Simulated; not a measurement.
# Quasiparticle factor Z and static Coulomb hole of NaCl from a single plasmon pole

## Problem

In a GW calculation the Kohn–Sham energy of a band edge is corrected by the self-energy difference multiplied by a factor $Z$. The same $Z$ is the share of a photoemission line that stays in the main peak. The full calculation obtains it from the frequency dependence of the screened interaction. For rock-salt NaCl, a simple wide-gap insulator, one can ask how much of that survives if the interaction has a single pole at each wavenumber.

The pole is to be fixed by the static inverse dielectric function $\varepsilon^{-1}(q,0)$ and the f-sum rule. The static function is taken from a computed RPA response and is listed in the second column of the table in the solution. The starting structure came from the Crystallography Open Database, and the cell was then relaxed with PBE.

| quantity | symbol | value | unit | origin |
| --- | --- | --- | --- | --- |
| volume of the cell | $V$ | 46.18 | Å³ | from the cell |
| valence electrons in the cell: 1 Na × 1 + 1 Cl × 7 | $N$ | 8 | – | counted from the periodic table |
| origin of the cell | $\text{cell}$ | relaxed with PBE | – | structure |
| k-point mesh of the calculation | $\mathbf{k}$ | 6×6×6 | – | setting of the run |
| Kohn-Sham gap on the mesh | $E_g$ | 4.997 | eV | computed [1] |
| electrons treated explicitly in the calculation | $N_{calc}$ | 16 | – | computed [1] |
| width of the intervals in q | $\Delta q$ | 0.5 | 1/Å | chosen condition |

[1] Computed: unnamed code, G0W0 on PBE, plane waves, PAW.

Constants: $\hbar^2/2m_0$ = 3.81 eV Å²; $e^2/4\pi\varepsilon_0$ = 14.4 eV Å.

(a) Find the plasma energy of the valence electrons and the pole energy at each wavenumber.

(b) Find the slope of the self-energy near the gap, and from it $Z$.

(c) Find the depth of the static Coulomb hole.

(d) Compare $Z$ with the full-frequency calculation at both band edges. Can the approximate treatment of the intermediate states alone explain the difference at the valence edge?

## Solution

### From one pole to a slope

The correlation part of the screened interaction is $W^c=v(q)[\varepsilon^{-1}(q,\omega)-1]$, with $v(q)=\frac{4\pi}{q^2}\frac{e^2}{4\pi\varepsilon_0}$. The first approximation gives it one pole,

$$\varepsilon^{-1}(q,\omega)-1=\frac{\omega_p^2}{\omega^2-\tilde\omega_q^2},\qquad \tilde\omega_q=\frac{\omega_p}{\sqrt{1-\varepsilon^{-1}(q,0)}} .$$

The numerator satisfies the f-sum rule, and the static limit fixes $\tilde\omega_q$. Below, $\varepsilon^{-1}$ without a frequency means the static value.

In the self-energy, an intermediate state of energy $\varepsilon'$ contributes a pole at $\varepsilon'+\hbar\tilde\omega_q$ if it is empty and at $\varepsilon'-\hbar\tilde\omega_q$ if it is filled. The weight is $v(q)(1-\varepsilon^{-1})\hbar\tilde\omega_q/2$ times the squared overlap. At a band edge of energy $\varepsilon$, both kinds give a negative slope, $-\text{weight}/(\hbar\tilde\omega_q+|\varepsilon'-\varepsilon|)^2$.

Two more approximations close the sum. The crystal is treated as homogeneous, so only the diagonal screening enters. The recoil energy $\hbar^2q^2/2m_0$ replaces $|\varepsilon'-\varepsilon|$, after which completeness sets the summed overlaps to one. The angular integral over $v(q)$ leaves

$$-\Sigma'=\frac{2}{\pi}\frac{e^2}{4\pi\varepsilon_0}\int_0^\infty dq\,f(q),\qquad f(q)=\frac{(1-\varepsilon^{-1})\,\hbar\tilde\omega_q}{2\left(\hbar\tilde\omega_q+\hbar^2q^2/2m_0\right)^2},\qquad Z=\frac{1}{1-\Sigma'} .$$

### (a) Plasma energy and poles

The valence-electron density is

$$n=\frac{N}{V}=\frac{8}{46.18\ \text{Å}^3}=0.1732\ \text{Å}^{-3},$$

and the plasma energy follows as

$$\hbar\omega_p=\sqrt{8\pi n\,\frac{e^2}{4\pi\varepsilon_0}\,\frac{\hbar^2}{2m_0}}=\sqrt{4.353\times14.4\times3.81}\ \text{eV}=15.45\ \text{eV}.$$

In the first interval, centred at $q=0.25\ \text{Å}^{-1}$, the pole lies at

$$\hbar\tilde\omega_q=\frac{15.45\ \text{eV}}{\sqrt{1-0.445}}=20.7\ \text{eV},$$

and the integrand is

$$f=\frac{(1-0.445)\times20.7}{2\,(20.7+0.238)^2}\ \text{eV}^{-1}=0.0131\ \text{eV}^{-1}.$$

The other rows are found in the same way.

static RPA inverse dielectric function (diagonal, interpolated between bins of ∣q+G∣, with 1/ε∞ at q = 0) and the integrand (computed: unnamed code, G0W0 on PBE, plane waves, PAW):

| q (1/Å) | 1/ε | ħω̃ (eV) | recoil (eV) | integrand (1/eV) |
| --- | --- | --- | --- | --- |
| 0.25 | 0.445 | 20.7 | 0.238 | 0.0131 |
| 0.75 | 0.508 | 22.0 | 2.14 | 0.00928 |
| 1.25 | 0.601 | 24.5 | 5.95 | 0.00528 |
| 1.75 | 0.697 | 28.1 | 11.7 | 0.00269 |
| 2.25 | 0.788 | 33.6 | 19.3 | 0.00127 |
| 2.75 | 0.848 | 39.6 | 28.8 | 6.43×10⁻⁴ |
| 3.25 | 0.889 | 46.4 | 40.2 | 3.43×10⁻⁴ |
| 3.75 | 0.919 | 54.3 | 53.6 | 1.89×10⁻⁴ |
| 4.25 | 0.943 | 64.7 | 68.8 | 1.03×10⁻⁴ |

### (b) Slope and quasiparticle factor

The last column adds up to $0.0329\ \text{eV}^{-1}$. About two thirds of this comes from the first two rows, and the last row is negligible. With intervals of width $0.5\ \text{Å}^{-1}$,

$$-\Sigma'=\frac{2\times14.4\ \text{eV Å}}{\pi}\times0.0329\ \text{eV}^{-1}\times0.5\ \text{Å}^{-1}=0.151 ,$$

$$Z=\frac{1}{1+0.151}=0.869 .$$

The remaining weight, $1-Z=0.13$, goes to satellites and background.

The electron count deserves a check, because the computed response treats 16 electrons, including the Na 2s and 2p shells. Counting them all would raise every pole by $\sqrt2$ and lower the slope by roughly a quarter. These shells respond at much higher energies than the valence electrons, so eight is the better count at the small $q$ where most of the slope arises.

### (c) Static Coulomb hole

The static Coulomb hole is half the induced potential at the position of the electron:

$$\Sigma_{COH}=-\frac{1}{\pi}\frac{e^2}{4\pi\varepsilon_0}\int_0^\infty dq\,(1-\varepsilon^{-1}).$$

Subtracting each entry of the second column from one and adding the differences gives 2.36, so

$$\Sigma_{COH}=-\frac{14.4\ \text{eV Å}}{\pi}\times2.36\times0.5\ \text{Å}^{-1}=-5.41\ \text{eV}.$$

This sum converges more slowly than the slope. If the terms keep falling as they do in the last rows, the part beyond the table deepens the hole by a few tenths of an eV.

The static form also overstates the correlation energy at large $q$. There the intermediate states are mostly empty, and recoil reduces their contribution by the factor $1/(1+\hbar^2q^2/2m_0\hbar\tilde\omega_q)$, which is about one half in the last row. The reference calculation offers no separate value against which to test this energy.

### (d) The two band edges

The reference is a G₀W₀ calculation on PBE with full frequency dependence, not a measurement. Its static screening is the one used here, so the comparison tests the single pole, the homogeneous crystal and the closure over states.

| quantity | by hand | reference | unit | hand value less reference |
| --- | --- | --- | --- | --- |
| Z, against G₀W₀ with full frequency dependence at the valence-band top | 0.869 | 0.798 (a) | – | +0.071 (+8.9 %) |
| Z, against the conduction-band bottom | 0.869 | 0.860 (a) | – | +0.0090 (+1.0 %) |
| slope, against the mean of the two edges | 0.151 | 0.208 (a) | – | −0.0570 (−27 %) |

(a) Full calculation, as in [1].

The estimate is close at the conduction edge and too high by 0.071 at the valence edge. The slope is the sharper test, since $Z$ compresses its errors. From $1/Z-1$, the reference slopes are roughly 0.16 at the conduction edge and 0.25 at the valence edge.

**Closure over states.** Removing the recoil multiplies each row of $f$ by $(1+\hbar^2q^2/2m_0\hbar\tilde\omega_q)^2$. This raises the total slope by roughly 40 %, to about 0.21. No choice of $|\varepsilon'-\varepsilon|$ can give more with these poles, so the closure alone cannot explain the valence edge.

**Single pole.** For the valence response, the static limit and the f-sum rule fix the mean of $\omega^2$ over the distribution $\text{Im}[-\varepsilon^{-1}]/\omega$, and the pole sits at its square root. Without recoil, the true slope is proportional to the mean of $1/\omega$ over the same distribution, which is never less than $1/\sqrt{\langle\omega^2\rangle}$. At small $q$ the single pole therefore makes the slope too small. There is room for this error: interband excitations in the calculation start near the Kohn–Sham gap of 4.997 eV, far below the first pole at 20.7 eV.

**Homogeneous crystal.** A better frequency model with homogeneous screening would act on both edges in much the same way, so it would not by itself account for their difference. The valence top consists mainly of Cl 3p states, which sit on the most polarisable part of the crystal and should feel a stronger induced potential than the cell average. The conduction state is more extended. Its weaker coupling may offset the missing low-energy excitations, in which case the close agreement there is partly a cancellation; this last point is conjecture.

### Rule of thumb

For a simple wide-gap ionic crystal, a single pole built from the static screening and the valence density gives a usable $Z$ for an extended conduction edge. For a valence top made of anion p states, it should be read as an upper estimate, too high by somewhat less than 0.1. One compound supports this rule. It should not be carried over to metals or to crystals with partly filled d or f shells, where strong low-energy excitations undermine the single pole.

Run time: 18 s on 1 × NVIDIA H100 80GB HBM3 (shared by up to 6 runs) with 3 threads of AMD EPYC 7R13 (Zen 3), shared host (G0W0, PBE, NaCl, 2 atoms, k-mesh 6×6×6, cutoff 420 eV, 137 empty bands, screening cutoff 120 eV, contour deformation).
